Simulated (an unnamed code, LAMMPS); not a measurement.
**What do other settings change for amorphous Zn13Cd21Se12S22 (68 atoms)?**

Density of this cell: 4.70 g/cm³. The cell holds 68 atoms: 13 Zn, 21 Cd, 12 Se and 22 S. Cell: a = 11.980 Å, b = 11.980 Å, c = 11.980 Å, α = 90.0°, β = 90.0°, γ = 90.0°. 68 atoms (13 Zn, 21 Cd, 12 Se, 22 S) placed at random at 4.7 g/cm³, melted at 2500 K for 10 ps at fixed volume with the Stillinger-Weber II-VI potential (Zhou et al., Phys. Rev. B 88, 085309 (2013)). Quenched from 2500 K to 300 K at 100 K/ps and fixed volume, annealed at 700 K for 50 ps, held 5 ps.

Geometry: as built.

Reference run: Kohn-Sham DFT, PBE, PAW (set soft_2), plane waves (unnamed code), cutoff 420 eV, Γ point, fermi-dirac smearing of 0.05 eV.

```
r.m.s. force component                           : 0.4493 eV/Å
pressure                                         : 0.1151 GPa
spacing of highest filled and lowest empty level : 0.0859 eV
SCF cycles                                       : 13
time                                             : 23 s on 4 threads of Intel Xeon 6975P-C (Granite Rapids), shared host
```

Variants, in no order:
A. cutoff 500 eV
B. functional PBEsol
C. dispersion D4
D. cutoff 350 eV

**Question.** Rank the variants by how far their forces lie from the reference's, least first.

A, D, C, B.

```csv
variant,"Δ force, r.m.s. (meV/Å)",share of r.m.s. force (%)
A. cutoff 500 eV,0.227,0.0506
D. cutoff 350 eV,2.04,0.453
C. dispersion D4,8.57,1.91
B. functional PBEsol,49.6,11.0
```

[Logs are printed without paths, hosts, clocks, repeated set-up lines and the standing remarks that a program may print on its own settings, such as how far it seeks lower states.]

[Hosts, paths, dates, database ids (printed as entryN), source tags and the programs' standing remarks are cut or masked in the printed files.]
